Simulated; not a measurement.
**Quasiparticle gap of GaP (F-43m)**

Aim: the quasiparticle gap of GaP (F-43m), starting from PBE.

Method: PBE, then G0W0 on it, plane waves, PAW.

**The experiments to reproduce.**

- Gap 2.25 ± 0.04 eV: optical gap from Tauc plot (fundamental, indirect); spectroscopic ellipsometry, Tauc-Lorentz fit and Tauc plot; 300 K; film (GaP layer on Si reference sample) on Si (“Assessment of GaPSb/Si tandem material association properties for photoelectrochemical cells”, 2020, arxiv:2002.02774).

Report form: the programs' logs are mostly left out.

### Step 1. The structure

It takes space group F-43m (No. 216, cubic). Conventional cell: a = 5.451 Å, b = 5.451 Å, c = 5.451 Å, α = 90.00°, β = 90.00°, γ = 90.00°. Nearest to Ga lie 4 P at 2.36 Å. Nearest to P lie 4 Ga at 2.36 Å. Farther neighbours are not listed.

The cell and positions come from the Crystallography Open Database and are kept as given unless a step says otherwise. The default PAW set here is soft_2. Its files were made with PBE.

### Step 2. The PBE band structure

Levels along a band path, at the cheap level, show where the edges lie and whether the meshes to come will hold them.

This step: DFT, PBE, plane waves, PAW.

File input.yaml:

```yaml
crystal:
  lattice:
    - [0.0, 2.72525, 2.72525]
    - [2.72525, 0.0, 2.72525]
    - [2.72525, 2.72525, 0.0]
  atoms:
    - { symbol: Ga, position: [0.0, 0.0, 0.0] }
    - { symbol: P, position: [0.25, 0.25, 0.25] }
kpoints:
  mp_grid: { grid: [8, 8, 8] }
  band_path:
    path:
      - [[0.0, 0.0, 0.0], [-0.5, -0.5, 0.0], [-0.375, -0.375, 0.25]]
      - [[-0.375, 0.0, 0.375], [0.0, 0.0, 0.0], [0.0, 0.0, 0.5], [-0.5, -0.25, 0.25], [-0.5, -0.5, 0.0]]
    npoints: 10
hamiltonian:
  xc: pbe
scf:
  occupations: { method: fermi_dirac, width: 0.02 }
  n_extra_bands: 4
output:
  eigenvalues: true
  write_density: true
  write_potential: true
  elf: true
  volumetric_format: npy
```

The run is started by

```bash
$ dft run input.yaml --threads 3 --pin off --max-ram 64512MiB --backend cuda --events-out ev --progress --plain --runs-dir out --devices 1 --max-vram 24GiB  # rebuilt from the run's record
```

Wall time 2.4 s (1 × NVIDIA H100 80GB HBM3 (shared by 3 runs) with 3 threads of AMD EPYC 7R13 (Zen 3), shared host); peak memory 0.93 GiB.

Numbers from this step:

| Quantity | Value |
| --- | --- |
| filled bands | 9 |
| gap | 1.603 eV |
| valence top at | Γ |
| conduction bottom at | k = (-0.450, -0.450, 0.000) |
| least direct gap | 1.828 eV |

The gap is indirect, with the least direct gap 0.23 eV higher.

The electronic bands at the labelled points (eV, zero at the top of the highest nominally filled band):

| point | band 6 | band 7 | band 8 | band 9 | band 10 | band 11 | band 12 | band 13 |
| --- | --- | --- | --- | --- | --- | --- | --- | --- |
| Γ | -12.49 | 0.00 | 0.00 | 0.00 | 1.83 | 3.89 | 3.89 | 3.89 |
| halfway | -11.45 | -3.67 | -1.68 | -1.68 | 2.18 | 3.72 | 6.74 | 6.74 |
| X | -9.53 | -6.75 | -2.68 | -2.68 | 1.65 | 1.82 | 10.58 | 10.58 |
| halfway | -9.51 | -6.70 | -3.24 | -2.57 | 1.85 | 2.75 | 9.51 | 9.66 |
| U | -9.56 | -6.55 | -3.94 | -2.25 | 2.19 | 4.80 | 8.23 | 8.25 |
| jump to K | -9.56 | -6.55 | -3.94 | -2.25 | 2.19 | 4.80 | 8.23 | 8.25 |
| halfway | -11.35 | -4.24 | -2.45 | -0.66 | 3.29 | 4.99 | 5.00 | 5.87 |
| Γ | -12.49 | 0.00 | 0.00 | 0.00 | 1.83 | 3.89 | 3.89 | 3.89 |
| halfway | -11.72 | -3.87 | -0.66 | -0.66 | 2.16 | 4.74 | 4.74 | 6.35 |
| L | -10.43 | -6.63 | -1.12 | -1.12 | 1.67 | 4.71 | 4.71 | 8.28 |
| halfway | -10.02 | -6.42 | -3.19 | -1.93 | 3.46 | 4.30 | 6.45 | 7.91 |
| W | -9.43 | -6.55 | -3.57 | -3.42 | 4.70 | 4.86 | 6.10 | 6.14 |
| halfway | -9.48 | -6.66 | -3.16 | -3.09 | 2.77 | 2.94 | 8.49 | 8.58 |
| X | -9.53 | -6.75 | -2.68 | -2.68 | 1.65 | 1.82 | 10.58 | 10.58 |

ELF in the ac plane of a cell with a along [110], b along [-110] and c along [001] of the cube at fractional y = 0.000, with atoms of Ga and P within 0.2 Å of it. It is the smooth field of the valence electrons, not physical close to the nuclei.

Values, 8 rows by 16 columns, each cell a mean:
```
0.11 0.28 0.66 0.78 0.75 0.76 0.41 0.14 0.11 0.28 0.66 0.78 0.75 0.76 0.41 0.14
0.28 0.61 0.84 0.39 0.23 0.76 0.74 0.35 0.28 0.61 0.84 0.39 0.23 0.76 0.74 0.35
0.14 0.46 0.68 0.42 0.34 0.63 0.58 0.22 0.14 0.46 0.68 0.42 0.34 0.63 0.58 0.22
0.03 0.14 0.43 0.65 0.68 0.53 0.23 0.04 0.03 0.14 0.43 0.65 0.68 0.53 0.23 0.04
0.03 0.03 0.07 0.16 0.18 0.10 0.04 0.03 0.03 0.03 0.07 0.16 0.18 0.10 0.04 0.03
0.15 0.10 0.04 0.02 0.02 0.03 0.08 0.14 0.15 0.10 0.04 0.02 0.02 0.03 0.08 0.14
0.24 0.23 0.14 0.05 0.04 0.10 0.21 0.24 0.24 0.23 0.14 0.05 0.04 0.10 0.21 0.24
0.11 0.20 0.29 0.33 0.32 0.32 0.24 0.10 0.11 0.20 0.29 0.33 0.32 0.32 0.24 0.10
```
Columns run along a (7.7 Å), rows up along c (5.5 Å), edges of the conventional cell, whose origin can differ from the input's. Atoms in or near the plane, at fractional coordinates: Ga at (0.50, 0.00), Ga at (0.00, 0.00), P at (0.75, 0.75), P at (0.25, 0.75).

Electrostatic potential energy in the ac plane of a cell with a along [110], b along [-110] and c along [001] of the cube at fractional y = 0.000, with atoms of Ga and P within 0.2 Å of it. With pseudopotentials it is smooth inside the atoms' cores, unlike the true potential.

Ten even steps from '0' (-55 eV) to '9' (11 eV), each cell a mean:
```
6678989986666789899866
6688756787666887567876
8887201588888872015888
9986000389999860003899
9997201489999972014899
9998655799999986557999
9999988999999999889999
9999999999999999999999
9999999999999999999999
9999999999999999999999
9999999999999999999999
9999999999999999999999
7789999998777899999987
6679999986666799999866
6568999976665689999766
```
Columns run along a (7.7 Å; values clipped at the 3rd and 97th percentile), rows up along c (5.5 Å), edges of the conventional cell, whose origin can differ from the input's. Atoms in or near the plane, at fractional coordinates: Ga at (0.50, 0.00), Ga at (0.00, 0.00), P at (0.75, 0.75), P at (0.25, 0.75).

### Step 3. G0W0 on the 6×6×6 mesh

Now the one-shot GW correction: screening in the RPA, then the self-energy of the levels asked for.

This step: G0W0 on PBE, plane waves, PAW.

input.yaml, the sections that differ from step 2:

```yaml
kpoints:
  mp_grid: { grid: [6, 6, 6] }
scf:
  occupations: { method: fixed }
gw:
  n_empty_bands: 259
  ecut_chi: 200.0
  qp_bands: [v2, c2]
  qp_kpoints: band_edges
  screening: { model: contour_deformation }
# crystal, hamiltonian: as in step 2
# output: removed
```

Wall time 12 s (1 × NVIDIA H100 80GB HBM3 (shared by 3 runs) with 3 threads); peak memory 1.3 GiB.

Numbers from this step:

| Item | Value |
| --- | --- |
| bands summed | 268 |
| RPA ε∞ on this mesh (eigenvalues) | 12.17, 12.17, 12.17 |
| plane waves in the screening matrix | 259 |
| q-points in the mesh | 216 |
| G0W0 gap on the mesh | 2.187 eV |
| k of the valence top | 0, 0, 0 |
| k of the conduction bottom | 0, -0.5, -0.5 |
| starting gap on the mesh | 1.651 eV |
| Z at the valence top | 0.7649 |
| Z at the conduction bottom | 0.7926 |
| least direct G0W0 gap on the computed points | 2.604 eV |

The gap on the mesh goes from 1.65 eV to 2.19 eV, a correction of +0.54 eV. Between the two edge states, bare exchange in place of the xc potential would open the gap by 5.43 eV, and correlation takes back 4.90 eV. The start differs from the 1.60 eV found before because this mesh misses an edge.

Limits: finite bands, cutoff and mesh; no spin-orbit coupling. v1 is the top filled band, c1 the lowest empty one. Levels before and after the correction, in eV, zero at the valence-band top of each column:

|  | conduction bottom | valence top |
| --- | --- | --- |
| Kohn-Sham | 1.65 | 0.00 |
| G0W0 | 2.19 | 0.00 |

|  | level | occupation | energy (eV) |
| --- | --- | --- | --- |
| Kohn-Sham | Γ v2-v1 | 2 | 0.000 |
| Kohn-Sham | Γ c1 | 0 | 1.827 |
| Kohn-Sham | Γ c2 | 0 | 3.881 |
| Kohn-Sham | (0 -0.5 -0.5) v2-v1 | 2 | -2.685 |
| Kohn-Sham | (0 -0.5 -0.5) c1 | 0 | 1.651 |
| Kohn-Sham | (0 -0.5 -0.5) c2 | 0 | 1.820 |
| G0W0 | Γ v2-v1 | 2 | 0.000 |
| G0W0 | Γ c1 | 0 | 2.604 |
| G0W0 | Γ c2 | 0 | 4.630 |
| G0W0 | (0 -0.5 -0.5) v2-v1 | 2 | -2.778 |
| G0W0 | (0 -0.5 -0.5) c1 | 0 | 2.187 |
| G0W0 | (0 -0.5 -0.5) c2 | 0 | 2.469 |

Mean over the mesh in bins of 0.25 1/Å. The static inverse dielectric function, diagonal by length of q+G:

length of q+G (Å⁻¹), static inverse dielectric function, diagonal and a bar from the least value:
```
     0.33      0.148 
     0.49      0.174 #
     0.77      0.249 ####
     0.99      0.320 ######
     1.24      0.393 #########
     1.49      0.466 ###########
     1.73      0.533 ##############
     1.99      0.602 ################
     2.26      0.662 ##################
     2.51      0.712 ####################
     2.75      0.753 ######################
     3.01      0.791 #######################
     3.27      0.825 ########################
     3.51      0.853 #########################
     3.75      0.879 ##########################
     4.01      0.903 ###########################
     4.25      0.921 ###########################
     4.50      0.935 ############################
     4.74      0.947 ############################
     4.99      0.956 #############################
     5.25      0.964 #############################
     5.50      0.970 #############################
     5.75      0.975 #############################
     6.00      0.979 ##############################
     6.26      0.983 ##############################
     6.51      0.986 ##############################
     6.75      0.989 ##############################
     7.00      0.991 ##############################
     7.18      0.992 ##############################
```

How the two edges are built up, in eV (the quasiparticle level is the starting level plus Σx plus Σc less Vxc):

| run | edge | start | Σx | Σc | Vxc | Z | QP |
| --- | --- | --- | --- | --- | --- | --- | --- |
| G0W0 | valence top | 7.09 | -17.15 | 1.09 | -15.40 | 0.76 | 6.44 |
| G0W0 | conduction bottom | 8.74 | -6.90 | -3.80 | -10.59 | 0.79 | 8.63 |

The mesh misses an edge: the PBE gap is 1.65 eV on it and 1.60 eV over path and its own mesh together. Taking the shift of +0.54 eV as rigid gives 2.14 eV for the zone.

### Step 4. Spin-orbit coupling

The many-body steps leave out spin-orbit coupling, so its effect is taken from a two-component run, with twice the bands.

This step: DFT, PBE with spin-orbit coupling, plane waves, PAW.

input.yaml, the sections that differ from step 3:

```yaml
kpoints:
  mp_grid: { grid: [8, 8, 8] }
  band_path:
    path:
      - [0.0, 0.0, 0.0]
      - [-0.5, -0.5, 0.0]
      - [-0.375, -0.375, 0.25]
      - [-0.375, 0.0, 0.375]
      - [0.0, 0.0, 0.5]
      - [-0.5, -0.25, 0.25]
      - [-0.45, -0.45, 0.0]
    npoints: 1
scf:
  occupations: { method: fixed }
  n_extra_bands: 8
magnetization:
  noncollinear: true
  spin_orbit: true
output:
  eigenvalues: true
# crystal, hamiltonian: as in step 3
# gw: removed
```

It took 6.7 s on 1 × NVIDIA H100 80GB HBM3 (shared by 3 runs) with 3 threads; peak memory 0.96 GiB.

Numbers from this step:

- gap: 1.575 eV
- valence top at: Γ
- conduction bottom at: k = (-0.450, -0.450, 0.000)
- least direct gap: 1.801 eV

The gap stands −0.03 eV against PBE.

With spin-orbit coupling the PBE gap goes from 1.603 eV to 1.575 eV, a change of −0.028 eV, read at the same corners and edge points and on the mesh. Added to the G0W0 gap, 2.139 eV (2.187 eV on the mesh, less 0.048 eV for edges off it), it gives 2.111 eV.

### Step 5. What came out

```
PBE gap                              : 1.60 eV, indirect
G0W0 gap on the mesh                 : 2.19 eV, from k = Γ to k = (0.000, -0.500, -0.500)
G0W0 gap over the zone (rigid shift) : 2.14 eV
with the spin-orbit change           : 2.11 eV
GW settings                          : 6×6×6 mesh, 259 empty bands, screening to 200 eV
known limits                         : not at the basis limit
```

G0W0 changes the gap by +0.54 eV, from 1.65 eV to 2.19 eV on the mesh: the valence edge shifts by −0.65 eV and the conduction edge by −0.12 eV on the run's own scale. Z is 0.76 and 0.79 at the edges, as usual for well-defined quasiparticles. The GW step took 12 s, about 5.1 times the 2.4 s of the PBE step. The run is at finite bands, cutoff and mesh; with a second rung (129 bands and 120 eV gave 2.12 eV, 268 bands and 200 eV 2.19 eV), a line in one over the bands estimates the limit at 2.25 eV on this mesh. Against experiment, by G0W0@PBE with the spin-orbit change: the gap of 2.11 eV lies −0.14 eV from the measured 2.25 ± 0.04 eV (indirect, 300 K, on Si, 2020). The step to the limit would move the fundamental gap by +0.06 eV. The calculation has static nuclei and no excitons; a measured gap holds zero-point and thermal motion, which mostly lowers it.

[Paths, hosts, dates, memory and timing lines, banners, echoed tables and standing remarks are left out of the program output.]

[Logs are printed without paths, hosts, clocks, repeated set-up lines and the standing remarks that a program may print on its own settings, such as how far it seeks lower states.]

[Runs of the session that timed out or met a known fault of the program may be left out.]

[Cells called generated may have been cut or substituted from an entry of the Crystallography Open Database or the Materials Project.]

[Hosts, paths, dates, database ids (printed as entryN), source tags and the programs' standing remarks are cut or masked in the printed files.]
